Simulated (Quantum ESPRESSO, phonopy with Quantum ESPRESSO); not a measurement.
# NaCl (Fm-3m): a volume series of phonon spectra, part 5 of 8

Which modes of NaCl drive its thermal expansion?

Measurements to reproduce:
- volume expansion coefficient 121.2 1e-6/K near room temperature (given in “Descriptors for thermal expansion in solids”, 2017, arXiv:1701.03966)
- volume expansion coefficient 119.1 1e-6/K and heat capacity C_P per formula unit 50.54 J/mol/K near room temperature (given in “High-Throughput Prediction of Finite-Temperature Properties using the Quasi-Harmonic Approximation”, 2016, arXiv:1603.06924)

Quantum ESPRESSO 7.5; DFT PBEsol, scalar-relativistic, plane waves, PseudoDojo norm-conserving pseudopotentials.

So far. Step 4 (Ground state at this cell): On a basis chosen for the relaxed cell the pressure is 0.001 GPa, small enough for phonons. Step 5 (Born charges and dielectric tensor): The Born charges sum to zero within 2.2e-4 e; the rest is removed before use. Acoustic frequencies in this log differ from zero by the error of the sum rule, which ph.x does not impose. This version of ph.x has a suspected fault in its gradient-corrected response, so the tensors carry some doubt.

The database entry behind the starting cell differs from later determinations by our own check (an axis about 0.4 % short against later determinations), so it need not match the best structure at ambient conditions.

**6. A displaced supercell**

One atom (for the harmonic constants) or a pair of atoms (for the cubic ones) is moved by a few hundredths of an ångström; the forces on all atoms give a column of force constants. The threshold is tight because the forces are small.

System of this step: NaCl. It takes space group Imm2 (No. 44, orthorhombic). Conventional cell: a = 7.925 Å, b = 11.207 Å, c = 7.925 Å, α = 90.00°, β = 90.00°, γ = 90.00°. Na has 6 Cl at 2.80 Å nearest. Na has 6 Cl at 2.80 to 2.82 Å nearest. Nearest to Na lie 6 Cl at 2.79 to 2.80 Å. Nearest to Cl lie 6 Na at 2.79 to 2.82 Å. Nearest to Cl lie 6 Na at 2.80 Å. Farther neighbours and most contacts between anions are not listed.

File disp-00002.in:

```
 &control
    calculation='scf',
    prefix='x',
    outdir='./tmp',
    pseudo_dir='./pseudo',
    tprnfor=.true.,
    disk_io='none',
 /
 &system
    ibrav=0,
    nat=16,
    ntyp=2,
    ecutwfc=88.0,
    occupations='fixed',
    nbnd=66,
 /
 &electrons
    conv_thr=1.0d-11,
    mixing_beta=0.7,
    electron_maxstep=100,
 /
ATOMIC_SPECIES
 Na     22.9898  Na.upf
 Cl     35.4500  Cl.upf
CELL_PARAMETERS angstrom
     0.000000000    5.603677764    5.603677764
     5.603677764    0.000000000    5.603677764
     5.603677764    5.603677764    0.000000000
ATOMIC_POSITIONS crystal
 Na     0.000000000   0.000000000   0.000000000
 Na     0.500000000   0.000000000   0.000000000
 Na     0.000000000   0.500000000   0.000000000
 Na     0.500000000   0.500000000   0.000000000
 Na     0.000000000   0.000000000   0.500000000
 Na     0.500000000   0.000000000   0.500000000
 Na     0.000000000   0.500000000   0.500000000
 Na     0.500000000   0.500000000   0.500000000
 Cl     0.252523724   0.250000000   0.250000000
 Cl     0.750000000   0.250000000   0.250000000
 Cl     0.250000000   0.750000000   0.250000000
 Cl     0.750000000   0.750000000   0.250000000
 Cl     0.250000000   0.250000000   0.750000000
 Cl     0.750000000   0.250000000   0.750000000
 Cl     0.250000000   0.750000000   0.750000000
 Cl     0.750000000   0.750000000   0.750000000
K_POINTS automatic
 3 3 3 0 0 0
```

Command:

```bash
> OMP_NUM_THREADS=1 mpirun -n 4 pw.x -nk 4 -in disp-00002.in > disp-00002.out
```

Output:

```text
[banner, memory and clock lines left out]
Program PWSCF v.7.5

     Message from routine setup:
     using ibrav=0 with symmetry is DISCOURAGED, use correct ibrav instead

     G-vector sticks info

     bravais-lattice index     =            0
     lattice parameter (alat)  =      14.9757  a.u.
     unit-cell volume          =    2374.9040 (a.u.)^3
     number of atoms/cell      =           16
     number of atomic types    =            2
     number of electrons       =       128.00
     number of Kohn-Sham states=           66
     kinetic-energy cutoff     =      88.0000  Ry
     charge density cutoff     =     352.0000  Ry
     scf convergence threshold =      1.0E-11
     mixing beta               =       0.7000
     number of iterations used =            8  plain     mixing
     Exchange-correlation= PBESOL
                           (   1   4  10   8   0   0   0)

     celldm(1)=  14.975696  celldm(2)=   0.000000  celldm(3)=   0.000000
     celldm(4)=   0.000000  celldm(5)=   0.000000  celldm(6)=   0.000000

     crystal axes: (cart. coord. in units of alat)
               a(1) = (   0.000000   0.707107   0.707107 )
               a(2) = (   0.707107   0.000000   0.707107 )
               a(3) = (   0.707107   0.707107   0.000000 )

     reciprocal axes: (cart. coord. in units 2 pi/alat)
               b(1) = ( -0.707107  0.707107  0.707107 )
               b(2) = (  0.707107 -0.707107  0.707107 )
               b(3) = (  0.707107  0.707107 -0.707107 )

     PseudoPot. # 1 for Na read from file:
     ./pseudo/Na.upf
     Pseudo is Norm-conserving, Zval =  9.0
     Using radial grid of 2016 points,  4 beta functions with:
                l(1) =   0
                l(2) =   0
                l(3) =   1
                l(4) =   1

     PseudoPot. # 2 for Cl read from file:
     ./pseudo/Cl.upf
     Pseudo is Norm-conserving + core correction, Zval =  7.0
     Using radial grid of 1028 points,  6 beta functions with:
                l(1) =   0
                l(2) =   0
                l(3) =   1
                l(4) =   1
                l(5) =   2
                l(6) =   2

     atomic species   valence    mass     pseudopotential
     Na                9.00    22.98980     Na( 1.00)
     Cl                7.00    35.45000     Cl( 1.00)

      4 Sym. Ops. (no inversion) found ( 2 have fractional translation)

   Cartesian axes

     site n.     atom                  positions (alat units)
         1        Na     tau(   1) = (   0.0000000   0.0000000   0.0000000  )
         2        Na     tau(   2) = (   0.0000000   0.3535534   0.3535534  )
         3        Na     tau(   3) = (   0.3535534   0.0000000   0.3535534  )
         4        Na     tau(   4) = (   0.3535534   0.3535534   0.7071068  )
         5        Na     tau(   5) = (   0.3535534   0.3535534   0.0000000  )
         6        Na     tau(   6) = (   0.3535534   0.7071068   0.3535534  )
         7        Na     tau(   7) = (   0.7071068   0.3535534   0.3535534  )
         8        Na     tau(   8) = (   0.7071068   0.7071068   0.7071068  )
         9        Cl     tau(   9) = (   0.3535534   0.3553379   0.3553379  )
        10        Cl     tau(  10) = (   0.3535534   0.7071068   0.7071068  )
        11        Cl     tau(  11) = (   0.7071068   0.3535534   0.7071068  )
        12        Cl     tau(  12) = (   0.7071068   0.7071068   1.0606602  )
        13        Cl     tau(  13) = (   0.7071068   0.7071068   0.3535534  )
        14        Cl     tau(  14) = (   0.7071068   1.0606602   0.7071068  )
        15        Cl     tau(  15) = (   1.0606602   0.7071068   0.7071068  )
        16        Cl     tau(  16) = (   1.0606602   1.0606602   1.0606602  )

     number of k points=     8
                       cart. coord. in units 2pi/alat
        k(    1) = (   0.0000000   0.0000000   0.0000000), wk =   0.0740741
        k(    2) = (   0.2357023   0.2357023  -0.2357023), wk =   0.2962963
        k(    3) = (   0.4714045   0.0000000  -0.0000000), wk =   0.1481481
        k(    4) = (  -0.0000000  -0.4714045   0.4714045), wk =   0.1481481
        k(    5) = (   0.2357023   0.2357023   0.2357023), wk =   0.2962963
        k(    6) = (  -0.0000000   0.4714045   0.0000000), wk =   0.2962963
        k(    7) = (  -0.4714045  -0.0000000  -0.4714045), wk =   0.5925926
        k(    8) = (   0.0000000   0.4714045   0.4714045), wk =   0.1481481

     Dense  grid:   264859 G-vectors     FFT dimensions: (  90,  90,  90)

     Initial potential from superposition of free atoms

     starting charge     127.9487, renormalised to     128.0000
     Starting wfcs are   72 randomized atomic wfcs

     per-process dynamical memory:   357.1 Mb

     Self-consistent Calculation

     iteration #  1     ecut=    88.00 Ry     beta= 0.70
     Davidson diagonalization with overlap
     ethr =  1.00E-02,  avg # of iterations =  3.0

     Threshold (ethr) on eigenvalues was too large:
     Diagonalizing with lowered threshold

     Davidson diagonalization with overlap
     ethr =  3.13E-04,  avg # of iterations =  2.8

     total energy              =    -993.86557286 Ry
     estimated scf accuracy    <       0.33923411 Ry

     iteration #  2     ecut=    88.00 Ry     beta= 0.70
     Davidson diagonalization with overlap
     ethr =  2.65E-04,  avg # of iterations =  2.0

     total energy              =    -993.96032720 Ry
     estimated scf accuracy    <       0.07367252 Ry

     iteration #  3     ecut=    88.00 Ry     beta= 0.70
     Davidson diagonalization with overlap
     ethr =  5.76E-05,  avg # of iterations =  2.8

     total energy              =    -993.97391201 Ry
     estimated scf accuracy    <       0.00139468 Ry

     iteration #  4     ecut=    88.00 Ry     beta= 0.70
     Davidson diagonalization with overlap
     ethr =  1.09E-06,  avg # of iterations =  3.6

     total energy              =    -993.97413789 Ry
     estimated scf accuracy    <       0.00012695 Ry

     iteration #  5     ecut=    88.00 Ry     beta= 0.70
     Davidson diagonalization with overlap
     ethr =  9.92E-08,  avg # of iterations =  2.0

     total energy              =    -993.97414877 Ry
     estimated scf accuracy    <       0.00001447 Ry

     iteration #  6     ecut=    88.00 Ry     beta= 0.70
     Davidson diagonalization with overlap
     ethr =  1.13E-08,  avg # of iterations =  3.0

     total energy              =    -993.97415556 Ry
     estimated scf accuracy    <       0.00000469 Ry

     iteration #  7     ecut=    88.00 Ry     beta= 0.70
     Davidson diagonalization with overlap
     ethr =  3.67E-09,  avg # of iterations =  2.0

     total energy              =    -993.97415527 Ry
     estimated scf accuracy    <       0.00000117 Ry

     iteration #  8     ecut=    88.00 Ry     beta= 0.70
     Davidson diagonalization with overlap
     ethr =  9.15E-10,  avg # of iterations =  3.1

     total energy              =    -993.97415541 Ry
     estimated scf accuracy    <       0.00000005 Ry

     iteration #  9     ecut=    88.00 Ry     beta= 0.70
     Davidson diagonalization with overlap
     ethr =  4.04E-11,  avg # of iterations =  2.0

     total energy              =    -993.97415543 Ry
     estimated scf accuracy    <          1.8E-09 Ry

     iteration # 10     ecut=    88.00 Ry     beta= 0.70
     Davidson diagonalization with overlap
     ethr =  1.39E-12,  avg # of iterations =  2.9

     total energy              =    -993.97415543 Ry
     estimated scf accuracy    <          1.2E-09 Ry

     iteration # 11     ecut=    88.00 Ry     beta= 0.70
     Davidson diagonalization with overlap
     ethr =  9.15E-13,  avg # of iterations =  2.0

     End of self-consistent calculation

          k = 0.0000 0.0000 0.0000 ( 33079 PWs)   bands (ev):

   -47.4362 -47.4359 -47.4281 -47.4278 -47.4277 -47.4275 -47.4195 -47.4192
   -19.5546 -19.5534 -19.5533 -19.5529 -19.5431 -19.5415 -19.5403 -19.5321
   -19.5312 -19.5305 -19.5286 -19.5285 -19.5280 -19.5241 -19.5229 -19.5225
   -19.5213 -19.5213 -19.5192 -19.5171 -19.5170 -19.5157 -19.5147 -19.5130
   -11.5338 -11.1715 -11.1715 -11.1715 -11.1715 -11.1213 -11.1213 -11.1213
    -0.8748  -0.8748  -0.8748  -0.8748  -0.6037  -0.6037  -0.6037   0.5225
     0.5225   0.5225   0.5226   0.5226   0.5226   0.8721   0.8721   0.8721
     0.8721   0.8721   0.8722   0.8722   0.8723   1.1506   1.1507   1.1507
     6.1586   8.2474

          k = 0.2357 0.2357-0.2357 ( 33075 PWs)   bands (ev):

   -47.4361 -47.4360 -47.4280 -47.4278 -47.4277 -47.4275 -47.4194 -47.4193
   -19.5495 -19.5489 -19.5489 -19.5460 -19.5427 -19.5404 -19.5395 -19.5351
   -19.5321 -19.5302 -19.5286 -19.5281 -19.5278 -19.5276 -19.5253 -19.5248
   -19.5230 -19.5220 -19.5210 -19.5187 -19.5175 -19.5172 -19.5166 -19.5152
   -11.4473 -11.2664 -11.1602 -11.1596 -11.1590 -11.1351 -11.1345 -11.1339
    -0.6712  -0.6701  -0.6690  -0.4762  -0.4755  -0.4747  -0.4628   0.3179
     0.3215   0.3250   0.5138   0.5501   0.5531   0.5563   0.6047   0.6048
     0.6049   0.7791   0.7792   0.7793   0.9385   0.9385   1.0776   1.0776
     6.9925   8.0741

          k = 0.4714 0.0000-0.0000 ( 33084 PWs)   bands (ev):

[...]
7.2722   8.7329

          k =-0.0000-0.4714 0.4714 ( 33124 PWs)   bands (ev):

[...]
8.0143   8.3981

          k = 0.2357 0.2357 0.2357 ( 33075 PWs)   bands (ev):

[...]
6.9926   8.0742

          k =-0.0000 0.4714 0.0000 ( 33084 PWs)   bands (ev):

[...]
7.2722   8.7332

          k =-0.4714-0.0000-0.4714 ( 33124 PWs)   bands (ev):

[...]
8.0143   8.3954

          k = 0.0000 0.4714 0.4714 ( 33124 PWs)   bands (ev):

   -47.4362 -47.4359 -47.4280 -47.4278 -47.4277 -47.4275 -47.4195 -47.4192
   -19.5481 -19.5436 -19.5430 -19.5422 -19.5412 -19.5373 -19.5358 -19.5355
   -19.5340 -19.5327 -19.5327 -19.5313 -19.5309 -19.5288 -19.5256 -19.5253
   -19.5229 -19.5229 -19.5219 -19.5201 -19.5200 -19.5190 -19.5186 -19.5137
   -11.3328 -11.2808 -11.2807 -11.1746 -11.1746 -11.1207 -11.1202 -11.1197
    -0.4003  -0.4000  -0.3878  -0.3874  -0.2486  -0.1938  -0.1936  -0.1462
     0.0063   0.1099   0.1099   0.3630   0.3631   0.5894   0.5895   0.7013
     0.7037   0.7045   0.7553   0.7878   0.7879   0.8298   0.8298   1.0210
     8.0142   8.3982

     highest occupied, lowest unoccupied level (ev):     1.1507    6.1586

!    total energy              =    -993.97415543 Ry
     estimated scf accuracy    <          5.5E-12 Ry

     The total energy is the sum of the following terms:
     one-electron contribution =    -588.30877260 Ry
     hartree contribution      =     328.22325447 Ry
     xc contribution           =    -179.87465185 Ry
     ewald contribution        =    -554.01398544 Ry

     convergence has been achieved in  11 iterations

     Forces acting on atoms (cartesian axes, Ry/au):

     atom    1 type  1   force =     0.00000109   -0.00001623   -0.00001623
     atom    2 type  1   force =     0.00000137    0.00004005    0.00004005
     atom    3 type  1   force =    -0.00000000    0.00031068    0.00004095
     atom    4 type  1   force =    -0.00000000    0.00003896    0.00034382
     atom    5 type  1   force =     0.00000000    0.00004095    0.00031068
     atom    6 type  1   force =    -0.00000000    0.00034382    0.00003896
     atom    7 type  1   force =    -0.00000137    0.00004005    0.00004005
     atom    8 type  1   force =    -0.00000109   -0.00001623   -0.00001623
     atom    9 type  2   force =    -0.00000000   -0.00131031   -0.00131031
     atom   10 type  2   force =     0.00000000    0.00033225    0.00033225
     atom   11 type  2   force =     0.00019202   -0.00002872    0.00014017
     atom   12 type  2   force =    -0.00019202    0.00014017   -0.00002872
     atom   13 type  2   force =     0.00019202    0.00014017   -0.00002872
     atom   14 type  2   force =    -0.00019202   -0.00002872    0.00014017
     atom   15 type  2   force =    -0.00000000   -0.00005184   -0.00005184
     atom   16 type  2   force =    -0.00000000    0.00002493    0.00002493

     Total force =     0.002082     Total SCF correction =     0.000006
     Message from routine punch:
     Nothing written, as per user request (disk_io='none')
```

The job ended after 1.9 min (4 MPI ranks of Arm Neoverse V2, shared host; 7.6 min of CPU time).

At this level the gap is 5.01 eV on the k-mesh of the self-consistent run, which can miss the band edges.

**7. Forces on a displaced cell**

One atom (for the harmonic constants) or a pair of atoms (for the cubic ones) is moved by a few hundredths of an ångström; the forces on all atoms give a column of force constants. The threshold is tight because the forces are small.

disp-00001.in, as its differences from disp-00002.in of step 6:

```diff
@@ -29,3 +29,3 @@
 ATOMIC_POSITIONS crystal
- Na     0.000000000   0.000000000   0.000000000
+ Na     0.002523724   0.000000000   0.000000000
  Na     0.500000000   0.000000000   0.000000000
@@ -37,3 +37,3 @@
  Na     0.500000000   0.500000000   0.500000000
- Cl     0.252523724   0.250000000   0.250000000
+ Cl     0.250000000   0.250000000   0.250000000
  Cl     0.750000000   0.250000000   0.250000000
```

Command:

```bash
> OMP_NUM_THREADS=1 mpirun -n 4 pw.x -nk 4 -in disp-00001.in > disp-00001.out
```

Output:

```text
[banner, memory and clock lines left out]
Program PWSCF v.7.5

     Message from routine setup:
     using ibrav=0 with symmetry is DISCOURAGED, use correct ibrav instead

     G-vector sticks info

     bravais-lattice index     =            0
     lattice parameter (alat)  =      14.9757  a.u.
     unit-cell volume          =    2374.9040 (a.u.)^3
     number of atoms/cell      =           16
     number of atomic types    =            2
     number of electrons       =       128.00
[...]
atom    1 type  1   force =     0.00000000   -0.00135387   -0.00135387
     atom    2 type  1   force =    -0.00000000    0.00028750    0.00028750
     atom    3 type  1   force =     0.00021786   -0.00000330    0.00006959
[...]
atom   15 type  2   force =     0.00000202    0.00005449    0.00005449
     atom   16 type  2   force =     0.00000049   -0.00000174   -0.00000174

     Total force =     0.002155     Total SCF correction =     0.000001
     Message from routine punch:
     Nothing written, as per user request (disk_io='none')
[key lines of the parts left out:]
!    total energy              =    -993.97415219 Ry
convergence has been achieved in  12 iterations
```

Wall time 2 min (4 MPI ranks); 8 min of CPU time.

**8. Phonons, V/V0 1**

This step: DFT PBEsol, scalar-relativistic, plane waves, PseudoDojo norm-conserving pseudopotentials (phonopy with Quantum ESPRESSO 4.10.0 / 7.5).

Wall time 2 min (8 threads); 16 min of CPU time.

This step gave:

```
point group                              : m-3m
highest frequency                        : 259 cm⁻¹
Debye temperature from the second moment : 290 K
lowest frequency on the path             : 0 cm⁻¹
zero-point energy                        : 0.05576 eV/cell
Γ frequencies                            : 0, 0, 0, 172.6, 172.6, 172.6 cm⁻¹ (negative: imaginary)
```

Phonopy, LO-TO term from ph.x's tensors. The phonon branches at the labelled points (cm⁻¹):

```tsv
point	branch 1	branch 2	branch 3	branch 4	branch 5	branch 6
Γ	0	0	0	173	173	259
halfway	69	69	136	182	182	214
X	92	92	143	183	183	193
halfway	95	105	140	180	185	193
U	101	130	132	172	189	194
jump to K	101	130	132	172	189	194
halfway	78	100	129	151	185	233
Γ	0	0	0	173	173	259
halfway	78	78	111	165	165	248
L	115	115	154	154	171	228
halfway	112	118	151	163	179	209
W	120	120	133	168	192	192
halfway	101	111	137	178	186	193
X	92	92	143	183	183	193
```

The phonon branches as a text plot (rows in cm⁻¹):

```
    254 |**                        **********
    243 |  **                    **          **
    232 |    *                  *              ***
    221 |                     **                  ****
    210 |     **                                      *
    200 |       **          **                         **
    189 |         ***************                      **********
    178 | ******** *******       *****               **      ****
    167 |*                **       ************ ***** *******
    156 |       ***         **  ***            *******
    146 |          ****    *  **                      **       **
    135 |     **       ****                  **         **** **
    124 |                * *    *                        ****
    113 |    *          *  *****            *   ********** ***
    103 |              * ** **  ***            *             ***
     92 |         *******     **             **                **
     81 |  **   **              ***        **
     70 |     **                   **
     59 |    *                   ****    ***
     49 |
     38 | ***                      ***   **
     27 |                            *  *
     16 | *                             *
      5 |*                            **
         Γ           X  U|K            Γ         L        W     X
```

Harmonic. Thermo, by row:

```tsv
T (K)	F_vib (meV/atom)	S (J/mol-atom/K)	C_V (J/mol-atom/K)
0	27.88	0	0
50	27.48	3.003	7.459
100	23.73	11.58	17.06
150	15.65	19.34	20.87
200	3.95	25.59	22.51
250	-10.68	30.71	23.34
300	-27.74	35.02	23.81
350	-46.86	38.71	24.1
400	-67.78	41.94	24.3
450	-90.27	44.81	24.43
500	-114.2	47.39	24.52
550	-139.3	49.73	24.6
600	-165.7	51.87	24.65
650	-193.1	53.85	24.69
700	-221.5	55.68	24.73
750	-250.8	57.39	24.75
800	-280.9	58.98	24.78
850	-311.9	60.49	24.8
900	-343.6	61.91	24.81
950	-376	63.25	24.82
1000	-409.1	64.52	24.84
```

Phonopy on the run's constants, 17x17x17 mesh, Gaussian sigma 2.0 cm⁻¹. The modes by wavenumber; read off at these points; values in 1/cm⁻¹/cell:

```tsv
wavenumber (cm⁻¹)	Cl	Na
-10.0	0	0
0.0	6.6e-5	4.0e-5
10.0	0	0
20.0	6.0e-4	3.9e-4
30.0	5.3e-4	3.2e-4
40.0	0.00126	7.4e-4
50.0	0.003	0.00168
60.0	0.00291	0.00153
70.0	0.00578	0.00287
80.0	0.0101	0.00459
90.0	0.0178	0.00767
100.0	0.0285	0.0106
110.0	0.0402	0.0101
116.0	0.0531	0.00848
120.0	0.0378	0.00689
130.0	0.0107	0.00342
140.0	0.0251	0.0119
143.0	0.0299	0.0176
150.0	0.0245	0.0236
160.0	0.0180	0.0261
170.0	0.0212	0.0392
171.7	0.0220	0.0389
180.0	0.0204	0.0417
184.3	0.0209	0.0451
190.0	0.0128	0.035
200.0	0.00200	0.0170
210.0	0.00171	0.0154
220.0	0.00215	0.0136
230.0	0.00249	0.00985
240.0	0.00236	0.00568
250.0	0.00177	0.00326
260.0	1.9e-4	3.0e-4
270.0	0	0
```

No LO-TO term. Modes at Γ, with each element's share of the kinetic energy:

```tsv
mode	frequency (cm⁻¹)	symmetry	Na %	Cl %
1	0.0	T1u	39	61
2	0.0	T1u	39	61
3	0.0	T1u	39	61
4	172.6	T1u	61	39
5	172.6	T1u	61	39
6	172.6	T1u	61	39
```

Displacements in mode 6 (172.6 cm⁻¹), the largest set to 1:
```
Na1  0.00  1.00  0.00
Cl2  0.00 -0.65  0.00
```

No mode is imaginary beyond numerical noise along the path.

The time given is that of the 2 pw.x runs on displaced cells behind this step.

(Part 5 of 8 ends here.)

[Logs are printed without paths, hosts, clocks, repeated set-up lines and the standing remarks that a program may print on its own settings, such as how far it seeks lower states.]

[Hosts, paths, dates, database ids (printed as entryN), source tags and the programs' standing remarks are cut or masked in the printed files.]

[A step with changed settings may run another functional than the one named; its input shows which.]

[Of the runs on displaced cells, only some may be shown.]
